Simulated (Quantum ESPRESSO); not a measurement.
Records of electronic-structure calculations.

### Monolayer HfNCl, strain +1 %: surface electronic structure

The cell holds 6 atoms: 2 Cl, 2 Hf and 2 N. Its edges and angles: a = 3.600 Å, b = 3.600 Å, c = 21.205 Å, α = 90.0°, β = 90.0°, γ = 120.0°. It derives from HfNCl. How the cell was made: sheets cut from a layered crystal; 1 sheet; biaxial strain (%): 1.; then relaxed. Regions: L1, 1 atom (1 Cl); L2, 2 atoms (1 N and 1 Hf); L3, 2 atoms (1 Hf and 1 N); rest, 1 atom (1 Cl). Vacuum lies along c.

| Quantity | Value |
| --- | --- |
| method | DFT, PBEsol, plane waves, ultrasoft GBRV pseudopotentials, scalar-relativistic |
| program | Quantum ESPRESSO 7.5 |
| settings of one run | cutoff 544.2 eV, 12×12×1 k-mesh, fd occupations, smearing width 0.02 eV, gbrv-pbesol-1.5, 32 bands, spectral half width 0.08 eV, supercell matrix ([1, 0, 0], [0, 1, 0], [0, 0, 1]), weights of the smooth orbitals' plane-wave coefficients, renormalised |
| notes | Spin–orbit coupling is left out, which matters for the heavy atoms here. The affinity uses the Kohn–Sham gap, which is too small, so the true affinity is lower and the true ionisation potential usually higher. |
| ionisation potential | 6.73 eV |
| electron affinity (Kohn–Sham) | 4.37 eV |

The valence top of monolayer HfNCl, strain +1 % lies 6.73 eV below the vacuum and the lowest empty level 4.37 eV. The gap on the path is nearly direct (the least direct gap, at K, is within 0.03 eV).

Measured cost of this study's runs, whether or not they are used above (HfNCl, 6 atoms, cutoff 544.2 eV), on shared hosts:

| program | run | level | k-mesh | hardware | wall time |
| --- | --- | --- | --- | --- | --- |
| Quantum ESPRESSO's pw.x | relaxation of atoms | PBEsol+D3(BJ) | 6×6×1 | 4 MPI ranks of Intel Xeon at 2.70GHz | 4.1 min |
| Quantum ESPRESSO's pw.x | SCF | PBEsol | 12×12×1 | 4 MPI ranks of Intel Xeon at 2.70GHz | 63 s |
| Quantum ESPRESSO's pp.x and average.x | post-processing | PBEsol | 12×12×1 | 1 thread of Intel Xeon at 2.70GHz | 4.8 s |
| Quantum ESPRESSO's pw.x | bands at fixed density | PBEsol | – | 4 MPI ranks of Intel Xeon at 2.70GHz | 53 s |

Each time is that of one step. Some steps read the files of earlier runs, which need not all be listed here.

[Hosts, paths, dates, database ids (printed as entryN), source tags and the programs' standing remarks are cut or masked in the printed files.]

[Maps of the electrostatic potential energy from the unnamed code leave out the sawtooth potential of an applied field or a dipole correction, so their vacuum need not be flat; work functions include it.]
